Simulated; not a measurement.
# Formation energy and levels of the self-interstitial Li_i (4-fold void) in Li5SbO5 (C2/m)

Charge states of Li_i (4-fold void) in Li5SbO5 (C2/m), set against the band edges. Model: a cell of 88 host atoms with 1 Li put in.

Program: an electronic-structure code. Level of theory: place-levels on PBEsol runs: charge-transition levels and formation energies with image-charge correction and potential alignment at the atomic sites. Results are calculated unless marked as measured.

Report form: the programs' logs are mostly left out.

## (1) Set-up

The cell holds 89 atoms: 41 Li, 8 Sb and 40 O. Cell: a = 10.478 Å, b = 10.478 Å, c = 11.601 Å, α = 107.4°, β = 107.4°, γ = 45.2°. It derives from Li5SbO5 (space group C2/m). Nearest the centre at fractional (0.243, 0.243, 0.294): Li89 at 0.00 Å, Li1 at 2.08 Å, Li3 at 2.08 Å, Li24 at 2.09 Å, Li46 at 2.09 Å, O19 at 2.35 Å, Li4 at 2.59 Å, O53 at 2.60 Å.

Known beforehand: the electronic dielectric constant, (3.28, 3.42, 3.24), and the static one, principal values (10.17, 11.71, 14.19), from a response run on this crystal (DFPT, PBEsol) at that run's own cell.

The cell's shortest repeat is 8.1 Å.

## (2) What was run first

A transition level is the Fermi level at which two charge states cost the same, so each charge needs its own total energy, at its own relaxed structure.

Random displacements of about 0.05 Å break the site symmetry at the start, so that the relaxation can reach a distorted minimum if there is one. Forces are taken at one point at (¼, ¼, ¼). The cell holds 1 electron more than the neutral one, with a uniform background that keeps it neutral on the whole.

The sampling was tested on the host first: at the k-points planned (1x1x1 shifted 0.25 0.25 0.25) its energy lies -0.001 eV an atom from the dense-mesh value, under the bound of 0.02 eV set for this test; that bounds the host's error, not the defect's.

One of the inputs; charge, spin and start change from state to state.

Contents of qm1.relax/input.yaml:

```yaml
crystal:
  lattice:
    - [9.67252098, -4.02857631, -0.00426999]
    - [9.67252098, 4.02857631, -0.00426999]
    - [-3.76185093, 0.0, 10.97365032]
  atoms:
    - { symbol: Li, position: [0.14416166, 0.14416166, 0.32854629] }
    - { symbol: Li, position: [0.0, 0.0, 0.25] }
    - { symbol: Li, position: [0.34427385, 0.34427385, 0.43001391] }
    - { symbol: Li, position: [0.15572615, 0.15572615, 0.06998609] }
    - { symbol: Li, position: [0.35583834, 0.35583834, 0.17145371] }
[... 4 atom lines left out ...]
    - { symbol: O, position: [0.07895528, 0.07895528, 0.15926924] }
[... 8 atom lines left out ...]
    - { symbol: O, position: [0.25, 0.25, 0.5] }
[... 4 atom lines left out ...]
    - { symbol: Li, position: [0.0, 0.5, 0.25] }
[... 2 atom lines left out ...]
    - { symbol: Li, position: [0.35583834, 0.85583834, 0.17145371] }
[... 1 atom line left out ...]
    - { symbol: O, position: [0.07251339, 0.57251339, 0.41288109] }
[... 1 atom line left out ...]
    - { symbol: O, position: [0.42104472, 0.92104472, 0.34073076] }
    - { symbol: O, position: [0.07895528, 0.57895528, 0.15926924] }
    - { symbol: O, position: [0.42748661, 0.92748661, 0.08711891] }
[... 5 atom lines left out ...]
    - { symbol: Sb, position: [0.0, 0.5, 0.5] }
[... 6 atom lines left out ...]
    - { symbol: Li, position: [0.5, 0.0, 0.25] }
[... 2 atom lines left out ...]
    - { symbol: Li, position: [0.85583834, 0.35583834, 0.17145371] }
[... 1 atom line left out ...]
    - { symbol: O, position: [0.57251339, 0.07251339, 0.41288109] }
[... 1 atom line left out ...]
    - { symbol: O, position: [0.92104472, 0.42104472, 0.34073076] }
[... 1 atom line left out ...]
    - { symbol: O, position: [0.92748661, 0.42748661, 0.08711891] }
[... 5 atom lines left out ...]
    - { symbol: Sb, position: [0.5, 0.0, 0.5] }
[... 27 atom lines left out ...]
    - { symbol: Li, position: [0.242796, 0.242796, 0.293623] }
  host:
    repeats: [2, 2, 2]
    atoms:
      - { symbol: Li, position: [0.28832333, 0.28832333, 0.65709259] }
      - { symbol: Li, position: [0.0, 0.0, 0.5] }
      # ... 9 more atoms of the perfect host
total_charge: -1
basis:
  ecutwfc: 420
  xc_grid: 2
hamiltonian:
  xc: pbesol
kpoints:
  mp_grid: { grid: [1, 1, 1], shift: [0.25, 0.25, 0.25] }
scf:
  occupations: { method: fixed }
  max_iter: 100
output:
  forces: true
  charged_corrections:
    epsilon: [3.28, 3.42, 3.24]
    static_epsilon: [[14.06, 0.0, 0.71], [0.0, 11.71, 0.0], [0.71, 0.0, 10.3]]
    defect_position: [0.242796, 0.242796, 0.293623]
relax:
  f_tol: 0.02
  max_steps: 80
  random_displacement: { amplitude: 0.05, seed: 9431 }
checkpoint:
  write: "../qm1.relax.run"
  compress: false
  write_wavefunctions: true
  write_every: 100000
```

Launch:

```sh
dft run input.yaml --threads 4 --pin off --max-ram 7536MiB --backend cpu --events-out ev --progress --plain --runs-dir out
```

Defect states can disperse in a cell of this size, so the energy is taken again at a 2×2×2 shifted mesh, on the relaxed structure.

The run of this state that the levels use, under PBEsol:

Contents of qm1.point/input.yaml:

```yaml
crystal:
  checkpoint: "../qm1.relax.run"
  host: checkpoint
total_charge: -1
basis:
  ecutwfc: 420
  xc_grid: 2
hamiltonian:
  xc: pbesol
kpoints:
  mp_grid: { grid: [2, 2, 2], shift: [0.5, 0.5, 0.5] }
scf:
  occupations: { method: fermi_dirac, width: 0.01 }
  max_iter: 100
output:
  forces: true
  eigenvalues: true
  charged_corrections:
    epsilon: [3.28, 3.42, 3.24]
    static_epsilon: [[14.06, 0.0, 0.71], [0.0, 11.71, 0.0], [0.71, 0.0, 10.3]]
    defect_position: [0.242796, 0.242796, 0.293623]
  eigenstates: { localisation: true }
  populations: true
  band_densities: [{ bands: [v1, v1] }, { bands: [c1, c1] }]
  write_density: true
  write_potential: true
  volumetric_format: npy
  elf: true
checkpoint:
  read: "../qm1.relax.run"
  write: "../qm1.point.run"
  compress: false
  write_wavefunctions: false
  write_every: 100000
```

Relaxations under PBEsol at one point at (¼, ¼, ¼); times on 4 threads of Arm Neoverse V1, shared host:

```csv
charge,moment (μB),occupations,outcome,steps,largest displacement against the far atoms (Å),time
−1,0,fixed,converged,30,1.41,7.8 min
0,1,fixed,converged,14,0.74,7.6 min
+1,0,fixed,converged,11,0.71,3.1 min
```

Single points under PBEsol at a 2×2×2 shifted mesh; times on 4 threads of Arm Neoverse V1, shared host:

```csv
charge,moment (μB),occupations,outcome,time
−1,0,fermi-dirac,converged,2.7 min
0,1,fermi-dirac,converged,6 min
+1,0,fermi-dirac,converged,2.4 min
```

Distances (Å) from Li89 to the nearest atoms after relaxation with PBEsol:

```csv
charge,moment (μB),1.,2.,3.,4.,5.,6.
−1,0,O 1.95,O 2.02,O 2.08,Li 2.16,O 2.18,Li 2.24
0,1,O 1.96,O 2.04,O 2.06,Li 2.09,O 2.26,Li 2.27
+1,0,O 1.96,O 2.03,O 2.05,Li 2.06,Li 2.29,O 2.46
```

## (3) place-levels, PBEsol

A charged cell interacts with its images and the background, and its potential has another zero than the host's. place-levels removes the first by a point-charge model, screened by the static dielectric constant since the ions have relaxed around the charge, and the second by comparing potentials at atoms far from the defect.

The host is a run of the defect-free crystal in the same cutoffs, grids and k-points, so that basis and sampling errors cancel in part in the differences. The host is run in a cell of 11 atoms on a matching mesh. Its band edges are searched through the zone by a band path, so the gap is smaller than, or equal to, that on the mesh. Chemical potentials are energies per atom of Li (bcc), run with the same functional and cutoff.

Contents of levels.point.yaml:

```yaml
host:
  run: host.point.run
states: [qm1.point.run, q0_M1.point.run, qp1.point.run]
geometry_from:
  qm1.point.run: qm1.relax.run
  q0_M1.point.run: q0_M1.relax.run
  qp1.point.run: qp1.relax.run
  host.point.run: host.relax.run
chemical_potentials:
  Li:
    energy: -202.99658
    dataset: "<sha256 of the dataset>"
epsilon: [3.28, 3.42, 3.24]
static_epsilon:
  - [14.06, 0.0, 0.71]
  - [0.0, 11.71, 0.0]
  - [0.71, 0.0, 10.3]
vertical:
  - { from: qm1.point.run, to: qm1.point_neutral.run }
  - { from: qp1.point.run, to: qp1.point_neutral.run }
```

Launch:

```sh
dft place-levels levels.point.yaml -- --threads 4 --pin off --max-ram 7536MiB
```

It took 0.42 s on 4 threads of Arm Neoverse V1, shared host.

Under PBEsol the gap is 3.13 eV, (+1/0) 3.29 (outside the gap) (with band filling), (0/−1) 2.89 (with band filling) eV; the steps are inverted, so the lowest state changes at (+1/−1) 3.09 eV.

Levels between the charges placed, in eV above the valence top:

```csv
,gap (eV),(+1/0),(0/−1)
PBEsol,3.13,3.29,2.89
```

Corrections by state:

```csv
charge,moment (μB),image terms and alignment (eV),band filling (eV),ε used,"over the lowest of its charge, as the program ranks them, band filling apart (eV)"
+1,0.0,0.234,-,"principal values (10.17, 11.71, 14.19)",0.000
0,1.0,0.000,-0.133,-,0.000
−1,0.0,0.097,-,"principal values (10.17, 11.71, 14.19)",0.000
```

The charged structures listed were also run neutral, and place-levels reads from each pair, by the potential or the spins, how wide the charge is by which they differ; that can be the carrier of either run.

```csv
charge,rms radius (Å),spread where it is widest against the cell (Å),wide from (Å),reading
+1,6.0,3.51,1.28,wide
−1,1.9,1.10,1.28,narrow
```

The neutral runs of these pairs need not share the spin of the lowest neutral state, and very wide values only mean spread over the cell.

From the program's caveats on the states, each cut to its opening words:

- charge +1: it parts from the run at its places by a charge that spreads by about 3.5 Å along one vector (1.3 Å or more is wide), by its potential at epsilon [3.28, 3.42, [...]
- charge +1: its alignment with the host at atomic sites is doubtful: the mean over the far sites moves by -0.0680 eV from their farther parts to their nearer, more than [...]
- charge +1: its displacements don't fall off away from the defect: farther atoms stand 0.049 Å off the host's places
- charge 0 (1 μB): a band-filling correction moves a carrier to the host's band edge, which changes its energy by -0.133 eV
- charge 0 (1 μB): its alignment with the host at atomic sites is doubtful: the mean over the far sites moves by -0.0742 eV from their farther parts to their nearer, more than [...]
- charge 0 (1 μB): the far atoms show a dipole or second moment of the defect's charge, for which the correction takes or leaves out 0.18 eV: further moments aren't read, and the [...]
- charge 0 (1 μB): its displacements don't fall off away from the defect: farther atoms stand 0.043 Å off the host's places
- charge 0 (1 μB): its moments are held at its close (magnetization.spin_locking), by a field of 0.268 eV a Bohr magneton, and its energy and levels are of the state that this [...]
- charge −1: the far atoms show a dipole or second moment of the defect's charge, for which the correction takes or leaves out 1.057 eV: further moments aren't read, and [...]
- charge −1: its displacements don't fall off away from the defect: farther atoms stand 0.09 Å off the host's places

Chemical potentials of the elements' reference phases, run alike. Formation energy by charge state (elemental references; gap 3.13 eV):

```csv
charge,at valence top (eV),at conduction bottom (eV),correction included (eV)
+1,-1.97,1.15,0.23
0,1.31,1.31,-0.13
−1,4.21,1.08,0.10
```

```
Fermi level (eV)  lowest formation energy (eV)
            0.00                         -1.97
            0.28                         -1.69
            0.57                         -1.41
            0.85                         -1.12
            1.14                         -0.84
            1.42                         -0.55
            1.71                         -0.27
            1.99                          0.02
            2.27                          0.30
            2.56                          0.58
            2.84                          0.87
            3.13                          1.08
```

## (4) Effect of the sampling

The relaxations' own energies give the levels at their sampling, for comparison.

Contents of levels.relax_mesh.yaml:

```yaml
host:
  run: host.relax.run
states: [qm1.relax.run, q0_M1.relax.run, qp1.relax.run]
chemical_potentials:
  Li:
    energy: -202.99658
    dataset: "<sha256 of the dataset>"
```

Launch:

```sh
dft place-levels levels.relax_mesh.yaml -- --threads 4 --pin off --max-ram 7536MiB
```

Run time: 0.15 s. Hardware: 4 threads.

Levels between neighbouring charges, in eV above the valence top:

```csv
,gap (eV),(+1/0),(0/−1)
"one point at (¼, ¼, ¼)",3.12,3.20,2.91
a 2×2×2 shifted mesh,3.13,3.29,2.89
```

Going from one point at (¼, ¼, ¼) to a 2×2×2 shifted mesh moves formation energies against the elements by up to 0.08 eV; band-filling terms, which differ between samplings, are in these energies.

## (5) Placing the levels, r2SCAN

r2SCAN on the same structure is run to see how far the result rests on the functional, though not on the errors that semilocal functionals share; the sampling changes too, to one point at (¼, ¼, ¼), so differences hold both changes.

qm1.r2scan/input.yaml, as its differences from qm1.point/input.yaml of step 2:

```diff
@@ -5,8 +5,8 @@
 basis:
-  ecutwfc: 420
+  ecutwfc: 500
   xc_grid: 2
 hamiltonian:
-  xc: pbesol
+  xc: r2scan
 kpoints:
-  mp_grid: { grid: [2, 2, 2], shift: [0.5, 0.5, 0.5] }
+  mp_grid: { grid: [1, 1, 1], shift: [0.25, 0.25, 0.25] }
 scf:
@@ -27,6 +27,4 @@
   volumetric_format: npy
-  elf: true
 checkpoint:
-  read: "../qm1.relax.run"
-  write: "../qm1.point.run"
+  write: "../qm1.r2scan.run"
   compress: false
```

The job ended after 63 s (4 threads; peak memory 2.4 GiB).

Contents of levels.r2scan.yaml:

```yaml
host:
  run: host.r2scan.run
states: [qm1.r2scan.run, q0_M1.r2scan.run, qp1.r2scan.run]
geometry_from:
  qm1.r2scan.run: qm1.relax.run
  q0_M1.r2scan.run: q0_M1.relax.run
  qp1.r2scan.run: qp1.relax.run
  host.r2scan.run: host.relax.run
chemical_potentials:
  Li:
    energy: -205.1324
    dataset: "<sha256 of the dataset>"
```

Launch:

```sh
dft place-levels levels.r2scan.yaml -- --threads 4 --pin off --max-ram 7536MiB
```

It took 0.26 s on 4 threads.

Under r2SCAN the gap is 3.77 eV, (+1/0) 3.88 (outside the gap), (0/−1) 3.19 eV; the steps are inverted, so the lowest state changes at (+1/−1) 3.53 eV.

## (6) A changed set-up

In this try the input is made faulty on purpose, to show what that does.

A choice is tested by changing it alone.

levels.try0.yaml is levels.point.yaml with these lines changed:

```diff
-static_epsilon:
-  - [14.06, 0.0, 0.71]
-  - [0.0, 11.71, 0.0]
-  - [0.71, 0.0, 10.3]
+static_epsilon: [3.28, 3.42, 3.24]
```

Launch:

```sh
dft place-levels levels.try0.yaml -- --threads 4 --pin off --max-ram 7536MiB
```

Wall time 0.39 s (4 threads of Arm Neoverse V1, shared host).

The change: the electronic dielectric constant for relaxed ions.

Levels in eV above the valence top; the changed ones are not the defect's:

```csv
,gap (eV),(+1/0),(0/−1)
changed,3.13,3.11,3.05
as set up,3.13,3.29,2.89
```

The largest shift is 0.18 eV, band-filling terms included.

## (7) What a wrong or other choice does

Another version of the file is tried.

levels.try1.yaml is levels.point.yaml with these lines changed:

```diff
-states: [qm1.point.run, q0_M1.point.run, qp1.point.run]
+states: [qm1.relax.run, q0_M1.point.run, qp1.point.run]
-  qm1.point.run: qm1.relax.run
```

Launch:

```sh
dft place-levels levels.try1.yaml -- --threads 4 --pin off --max-ram 7536MiB
```

Elapsed: 0.31 s, on 4 threads of Arm Neoverse V1, shared host.

The change: a state from another k-mesh.

The command refused this file.

## (8) The ladder

Levels between neighbouring charges, in eV above each run's own valence top:

```csv
,gap (eV),(+1/0),(0/−1),CPU time a state at this stage (restarts are quicker than cold starts)
"PBEsol, 2×2×2 shifted mesh",3.13,3.29,2.89,14 min
"r2SCAN on PBEsol structures, (¼, ¼, ¼)",3.77,3.88,3.19,6.6 min
```

## (9) Outcome

```yaml
gap_of_the_host: 3.13 eV (PBEsol)
level_plus_1_over_0: 3.29 eV above the valence top, past the conduction bottom, not a change between lowest states (3.42 eV above the valence top without the band-filling term)
level_0_minus_1: 2.89 eV above the valence top, not a change between lowest states (2.76 eV above the valence top without the band-filling term)
level_plus_1_minus_1: 3.09 eV above the valence top
lowest_of_the_charges_placed_just_above_the_valence_top_0p02_ev: +1
lowest_of_the_charges_placed_just_below_the_conduction_bottom_0p02_ev: −1
lowest_formation_energy_at_mid_gap_of_the_charges_run_elemental_references: -0.41 eV
```

Of the charges placed (−1, 0 and +1), the lowest changes at 3.09 eV (+1/−1) above the valence top, in a gap of 3.13 eV. (+1/−1) lies nearer to a band edge than the share of the finite-size correction in it (0.07 eV), and that correction holds for a localised charge alone. (+1/−1) passes over charge 0, which lies 0.20 eV above the two there; a lower structure or spin state of it, if missed, would change that. Charges above +1 and below −1 were not placed, so these runs say nothing of levels that involve them. States placed: +1 at 0 μB; 0 at 1 μB; −1 at 0 μB. Other spin states or structures, where not listed, weren't placed. The program finds carriers beyond a band edge of the host and adds a band-filling term at charge 0 (-0.13 eV); steps to such a charge show no bound level, and a defect level inside a band would be read the same way. At charge −1 the atom put in ends up to 0.9 Å from its starting place, so the name tells the start alone and the levels can join different sites. Going from one point at (¼, ¼, ¼) to a 2×2×2 shifted mesh moves formation energies against the elements by up to 0.08 eV; band-filling terms, which differ between samplings, are in these energies. The program doubts the alignment of potentials for at least one state, a sign that the cell is small. Limits: the images are only 8.1 Å apart; PBEsol makes the gap too small and tends to spread out bound carriers; where a gas molecule sets a chemical potential or the host's formation energy, its binding is uncorrected; spin–orbit coupling, which can matter with heavy atoms, is left out; force components of up to 0.44 eV/Å remain in a run at the final settings.

[Logs are printed without paths, hosts, clocks, repeated set-up lines and the standing remarks that a program may print on its own settings, such as how far it seeks lower states.]

[Hosts, paths, dates, database ids (printed as entryN), source tags and the programs' standing remarks are cut or masked in the printed files.]

[Where a table of states has a column of steps, it counts the stored structures, which are thinned; the runs took as many ionic steps or more.]

[A defect's name tells the site on which it was built; relaxed atoms can leave that site.]

[For some hosts the program warned that the k-mesh of the response run may be too coarse for force constants and the static dielectric constant; such warnings are not shown here.]
